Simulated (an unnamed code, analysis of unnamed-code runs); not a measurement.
# Charge state +1 of V_Br (site 2) in Li6MgBr8 (Fm-3m), part 2 of 2

Wanted: the geometry of V_Br (site 2) at charge +1 in Li6MgBr8 (Fm-3m), and the states that it brings. We take a cell of 60 host atoms with 1 Br taken out.

unnamed code; plane-wave PAW DFT, PBEsol; relaxation and single points of a defect supercell at fixed charge in a uniform background.

So far: The starting structure; Relaxing the atoms, PBEsol.

### 3. Single point

Level of this step: plane-wave PAW DFT, PBEsol; single point of a charged defect supercell on the structure relaxed with PBEsol (unnamed code).

This run also reports how far each state near the gap is spread.

File qp1.point/input.yaml:

```yaml
crystal:
  checkpoint: "../qp1.relax_smeared.run"
  host: checkpoint
total_charge: 1
basis:
  ecutwfc: 340
  xc_grid: 2
hamiltonian:
  xc: pbesol
kpoints:
  mp_grid: { grid: [1, 1, 1] }
scf:
  occupations: { method: fermi_dirac, width: 0.01 }
  max_iter: 100
output:
  forces: true
  eigenvalues: true
  charged_corrections:
    epsilon: 3.52
    static_epsilon: 11.03
    defect_position: [0.25, 0.25, 0.75]
  eigenstates: { localisation: true }
  populations: true
  band_densities: [{ bands: [v1, v1] }, { bands: [c1, c1] }]
  write_density: true
  write_potential: true
  volumetric_format: npy
  elf: true
checkpoint:
  read: "../qp1.relax_smeared.run"
  write: "../qp1.point.run"
  compress: false
  write_wavefunctions: false
  write_every: 100000
```

The run is started by

```
dft run input.yaml --threads 4 --pin off --max-ram 7536MiB --backend cpu --events-out ev --progress --plain --runs-dir out
```

Numbers of over 12 decimals in the logs are rounded to 6 here.

Output:

```text
[...]
crystal.checkpoint: the structure is that of <dir>, a `relax` run, at its step 4: its result, under pbesol at a charge of 1 e; 59 atoms read, 0 with a starting moment; crystal.structure_sha256 for this input is
[...]
Crystal: 59 atoms, lattice volume = 1276.281 Å³
Basis set: ecut = 340 eV, 18037 PW (Γ), exchange–correlation on 144×144×144 points (8 copies of the dense FFT grid, shifted against one another)
Bands: 223, of which v1, the nominal top of the filled ones, is band 164 counted from 1 (163 counted from 0)
Symmetry: 1 space group operations
[...]
k-points: 1
[...]
SCF iter   1: F=—  HF=-97445.230488 eV  |F-HF|=—  |Δ(HF+E_count)|=         —  Δρ=2.02e-6  dr2=8.29e-8  ethr=7.98e-11  ⟨swp⟩=5.0  Hψ=535  notcnv=0
[...]
SCF iter   2: F=-97445.230488 eV  HF=-97445.230488 eV  |F-HF|=1.87e-8  |Δ(HF+E_count)|=   1.13e-8  Δρ=1.06e-6  dr2=2.18e-8  ethr=2.53e-11  ⟨swp⟩=8.0  Hψ=1228  notcnv=0
SCF 1 converged in 2 iterations: F = -97445.230488 eV  dr2 = 2.18e-8
[...]
SCF converged after 2 iterations
Free energy (F): -97445.230488 eV
[...]
Internal energy: -97445.230488 eV  (E = F + TS)
E sigma→0 (E₀):  -97445.230488 eV
Fermi energy:    4.391589 eV
[...]
--- Forces (eV/Å), atoms counted from 1 ---
  atom   1  Li     0.00005143    -0.00007039     0.00077467
  atom   2  Li    -0.00015369     0.00009061     0.00014202
  [... 4 atoms left out ...]
  atom   7  Li     0.00022567    -0.00018213    -0.00040000
  [... 1 atom left out ...]
  atom   9  Li     0.00029866    -0.00096258    -0.00084039
  [... 3 atoms left out ...]
  atom  13  Li     0.00045826    -0.00046619     0.00034070
  [... 3 atoms left out ...]
  atom  17  Li    -0.00071440     0.00051898    -0.00016102
  [... 3 atoms left out ...]
  atom  21  Li     0.00011162     0.00101746     0.00045213
  [... 14 atoms left out ...]
  atom  36  Br     0.00071572     0.00048427    -0.00097461
  [... 4 atoms left out ...]
  atom  41  Br     0.00001100     0.00018346    -0.00042871
  [... 3 atoms left out ...]
  atom  45  Br     0.00055668    -0.00108308     0.00019994
  [... 7 atoms left out ...]
  atom  53  Br     0.00079766    -0.00093673     0.00023366
  [... 6 atoms left out ...]
  max |Σ_I F_I| component: 9.59e-5 eV/Å
--- Charged-cell corrections in eV (Makov–Payne, q = +1.000 e, ε = 3.520 of the electrons, 11.030 with the ions) ---
[...]
E_corr1          = +0.535018  (monopole, q²α_M/2εL)
  F Makov-Payne    = n/a  (the rows are of the electrons' constant alone; dft place-levels tells what screens the charge)
[...]
--- Band table (eV) ---
[...]
--- Löwdin populations: 59 sites ---
  site symbol       q [e]
     0     Li      2.3997
     1     Li      2.3882
  [... 4 atoms left out ...]
     6     Li      2.3882
  [... 1 atom left out ...]
     8     Li      2.3882
  [... 3 atoms left out ...]
    12     Li      2.3882
  [... 3 atoms left out ...]
    16     Li      2.3882
  [... 3 atoms left out ...]
    20     Li      2.3882
  [... 14 atoms left out ...]
    35     Br      7.5500
  [... 4 atoms left out ...]
    40     Br      7.5500
  [... 3 atoms left out ...]
    44     Br      7.5500
  [... 7 atoms left out ...]
    52     Br      7.5500
  [... 6 atoms left out ...]
  spilling = 0.006747 (of n_electrons = 328.000000)
--- Band densities, each state counted as filled ---
  window                                       electrons  max residual (eV)  cut levels
  bands: [v1, v1]                               2.000000             3.4e-9           1
  bands: [c1, c1]                               2.000000             1.9e-4           0
```

It took 3.8 s on 4 threads of Intel Xeon 6975P-C (Granite Rapids), shared host; peak memory 1.1 GiB.

States next to the filling edge at the first k-point, on the run's own zero (eigenstates.tsv). The participation number counts the atoms that a state is spread over, of 59; bands count from 0.

```
spin  band  energy (eV)  occupation  participation  largest share on  share
both   158        1.970        2.00           21.8              Br57   0.09
both   159        1.970        2.00           17.5              Br50   0.08
both   160        1.970        2.00           22.5              Br39   0.08
both   161        2.187        2.00           35.6              Br35   0.04
both   162        2.187        2.00           35.7              Br59   0.04
both   163        2.187        2.00           35.7              Br47   0.04
both   164        6.585        0.00           28.9               Li2   0.07
both   165        7.171        0.00           33.8              Mg25   0.06
both   166        7.773        0.00           51.1              Br32   0.03
both   167        7.917        0.00           57.1              Li21   0.02
both   168        7.917        0.00           54.0               Li9   0.03
```

Under PBEsol at the zone centre alone, the highest filled state is spread over 36 of 59 atoms, and the lowest empty one, 4.40 eV above it, is spread over 29 of 59 atoms.

Valence electrons by atom (Löwdin), nearest atoms first, with the excess over far atoms of the same element, which can also hold differences between inequivalent host sites (the log counts sites from 0):

```
atom  distance from the centre (Å)  electrons  excess
 Li2                          2.93      2.388  -0.012
 Li9                          2.94      2.388  -0.012
Li17                          2.94      2.388  -0.012
Li21                          2.95      2.388  -0.012
 Li7                          2.95      2.388  -0.012
Li13                          2.96      2.388  -0.012
Br41                          3.74      7.550   0.004
Br53                          3.74      7.550   0.004
```

Smooth density of the highest filled band in the ac plane at fractional y = 0.250, through the centre, with atoms of Li and Br within 0.45 Å of it.

Ten even steps from '_' (-1.31 × 1e-3 Å⁻³) to '@' (9.89 × 1e-3 Å⁻³), each cell a mean:
```
::==++--::............::==**--==@@##--..............::==%%%%
##++--::................::==**%%##==::................--**%%
----::....................::--==--::........::::........::--
........................................::==++++--::........
......................................::++%%@@@@##==::......
....................................::--##%%::==@@++::......
......................................--##%%++##@@++::......
......................................::==**%%%%++--........
::::........................::::::......::------::........::
++==::..................::--==++++--..................::--++
##++==::..............::--++++%%@@**::..............::--##@@
__++##==::............::++##::..##**--..............::==##++
++@@%%==::............::++@@%%==++==::................--++==
**##==::................--**##**==::....................--==
::::::........::::........::::::::..........::............::
..........::==++++--::..................::--====::..........
........::++%%%%@@##==::..............::==******++--........
......::==%%%%..==@@**::..............--++++..::**==::......
........--##@@++##%%++::..............::++**--==**==::......
........::==**%%##++--................::--++**++==::........
............------::......................::--::::..........
====--..................::--==--::......................::--
##@@**--..............::==%%%%**==--..................::--++
..##%%==::............::**@@++..++++::..............::--**==
```
Columns run along a (10.8 Å), rows up along c (10.8 Å). Atoms in or near the plane, at fractional coordinates: Li at (0.00, 0.25), Li at (0.52, 0.75), Li at (0.98, 0.75), Li at (0.50, 0.25), Li at (0.25, 0.02), Li at (0.75, 0.50), Li at (0.25, 0.48), Li at (0.75, 0.00), Br at (0.25, 0.25), Br at (0.75, 0.75), Br at (0.75, 0.25), Br at (0.01, 0.99), Br at (0.50, 0.51), Br at (0.01, 0.51) and more.

Smooth density of the lowest empty band in the ac plane at fractional y = 0.250, through the centre, with atoms of Li and Br within 0.45 Å of it.

Values in units of 1e-2 Å⁻³, 13 rows by 16 columns, each cell a mean:
```
0.6 0.2 0.5 1.1 1.2 0.7 0.2 0.6 0.4 0.1 0.1 0.0 0.1 0.1 0.0 0.3
0.1 0.6 1.4 1.9 2.0 1.6 0.9 0.2 0.1 0.0 0.0 0.0 0.0 0.0 0.0 0.0
0.6 1.5 2.0 2.2 2.3 2.1 1.7 0.9 0.2 0.0 0.0 0.0 0.0 0.0 0.0 0.1
0.6 1.7 2.1 2.3 2.3 2.2 1.9 1.0 0.3 0.1 0.0 0.0 0.0 0.0 0.0 0.3
0.2 0.9 1.6 2.1 2.1 1.8 1.1 0.4 0.0 0.0 0.0 0.0 0.0 0.0 0.0 0.0
0.5 0.2 0.7 1.4 1.5 1.0 0.3 0.4 0.4 0.0 0.0 0.0 0.0 0.0 0.0 0.3
0.3 0.4 0.1 0.3 0.4 0.1 0.2 0.5 0.1 0.1 0.2 0.1 0.2 0.2 0.1 0.1
0.1 0.0 0.0 0.1 0.1 0.0 0.0 0.1 0.1 0.4 0.3 0.2 0.2 0.3 0.4 0.2
0.1 0.0 0.0 0.0 0.0 0.0 0.0 0.1 0.2 0.3 0.2 0.1 0.1 0.1 0.3 0.3
0.2 0.0 0.0 0.0 0.0 0.0 0.0 0.1 0.2 0.2 0.1 0.4 0.3 0.1 0.2 0.1
0.1 0.0 0.0 0.0 0.0 0.0 0.0 0.1 0.2 0.3 0.1 0.2 0.2 0.1 0.2 0.2
0.1 0.0 0.0 0.0 0.0 0.0 0.0 0.0 0.2 0.4 0.3 0.2 0.2 0.3 0.4 0.3
0.2 0.3 0.0 0.2 0.3 0.0 0.1 0.4 0.1 0.2 0.3 0.2 0.2 0.2 0.2 0.1
```
Columns run along a (10.8 Å), rows up along c (10.8 Å). Atoms in or near the plane, at fractional coordinates: Li at (0.00, 0.25), Li at (0.52, 0.75), Li at (0.98, 0.75), Li at (0.50, 0.25), Li at (0.25, 0.02), Li at (0.75, 0.50), Li at (0.25, 0.48), Li at (0.75, 0.00), Br at (0.25, 0.25), Br at (0.75, 0.75), Br at (0.75, 0.25), Br at (0.01, 0.99), Br at (0.50, 0.51), Br at (0.01, 0.51) and more.

Valence density in the ac plane at fractional y = 0.250, through the centre, with atoms of Li and Br within 0.45 Å of it. It is the smooth field of the valence electrons, not physical close to the nuclei.

Ten steps, logarithmic in the rise over the least value, from '_' (0.0 e/Å³) to '@' (6.2 e/Å³), each cell a mean:
```
==****==::..::++==....--++**++++**++--::..++%%##::..::==**++
**++==--..__________..::==++****++==::......::......::--++**
==----....____________..::--====--::......::::::::....::--==
::....__________________....::::......::--======--::......::
==..________________________::++++::::--++******++==::..--++
%%--________________________**@@@@++::==++**==++**++--::##@@
##::________________________==%%%%==::--++**++++**++--::**%%
....______________________....::::....::==++**++++--::....::
::::....________________..::::::::......::--------::....::::
++==--::..____________..--==++++==--::................::--==
****++--::........__..::==********++--....::====....::==++**
--++**==::..++%%##--..--++**====**++--::..**@@%%--..::==**++
++**++==::..**@@@@==..--++**++++**++--....++%%%%--..::==++**
++++==--....--**++::..::--++++++++==::......--::......--==++
----::......::::::::....::::------::......::::::::......::--
........::--==++====::................::--======--::........
++::....--++******++==::....--++--....--++******++==::....==
@@**..::==++**==++**++--..--%%@@##::::==++**==++**++--..==@@
%%++..::--++**++++**==--..::##%%**..::--++**++++**==--..--##
::......::==++**++++--::....::::......::==++**++++--::....::
::::......::--==----::......::::::......::--------::......::
====--::....::::::......::--======::..................::--==
****++--::..++%%##--..::==++****++==::....--++++....::--++**
==++**==::..**@@@@==::--++**++==**++--::..**@@@@--..::==**++
```
Columns run along a (10.8 Å), rows up along c (10.8 Å). Atoms in or near the plane, at fractional coordinates: Li at (0.00, 0.25), Li at (0.52, 0.75), Li at (0.98, 0.75), Li at (0.50, 0.25), Li at (0.25, 0.02), Li at (0.75, 0.50), Li at (0.25, 0.48), Li at (0.75, 0.00), Br at (0.25, 0.25), Br at (0.75, 0.75), Br at (0.75, 0.25), Br at (0.01, 0.99), Br at (0.50, 0.51), Br at (0.01, 0.51) and more.

From the caveats of place-levels on the PBEsol run of this state at the zone centre alone, each cut to its opening words:

- charge +1: its only k-point is the zone centre, where a defect's energies can be off by tenths of an eV or more

### 4. Outcome

| Property | Result |
| --- | --- |
| charge | +1 |
| total moment | none, the run has no spin polarisation |
| energy gained in the first finished relaxation of this state as set up | 1.14 eV, from the randomly displaced start |
| largest displacement from the ideal sites | 0.24 Å |
| atoms nearest to the centre | Li 2.93, Li 2.94, Li 2.94, Li 2.95, Li 2.95, Li 2.96 Å |
| correction by place-levels, image charge and alignment (PBEsol) | -0.06 eV |
| highest filled state at the first k-point | spread over 36 of 59 atoms |
| lowest empty state at the first k-point | 4.40 eV above it, spread over 29 of 59 atoms |

**Reading.** At charge +1 the cell relaxes by 1.14 eV from its start (a figure that depends in part on that start) in its first finished relaxation; after the last one (PBEsol) atoms stand up to 0.24 Å from the ideal sites; at the first k-point the highest filled state is spread over 36 of 59 atoms and the lowest empty one lies 4.40 eV above it. place-levels (PBEsol) holds charge +1 at 0 μB, and puts (+1/0) at 3.72 eV above the valence top, with a gap of 4.69 eV. The energy fell by 1.137 eV from the randomly displaced start; against the sites as typed, Li17 ends farthest off, by 0.24 Å, once the mean shift is taken out. Against a neutral run at the same places, place-levels reads the difference in charge as narrow (1.81 Å where it is widest against the cell, wide from 1.88 Å); the carrier so read can be that of either run. What this leaves open: sampling at the zone centre alone can move energies of charged and open-shell states by tenths of an eV or more in cells of this size; PBEsol makes the gap too small and tends to spread out bound carriers.

[Logs are printed without paths, hosts, clocks, repeated set-up lines and the standing remarks that a program may print on its own settings, such as how far it seeks lower states.]

[Hosts, paths, dates, database ids (printed as entryN), source tags and the programs' standing remarks are cut or masked in the printed files.]

[A defect's name tells the site on which it was built; relaxed atoms can leave that site.]

[For some hosts the program warned that the k-mesh of the response run may be too coarse for force constants and the static dielectric constant; such warnings are not shown here.]
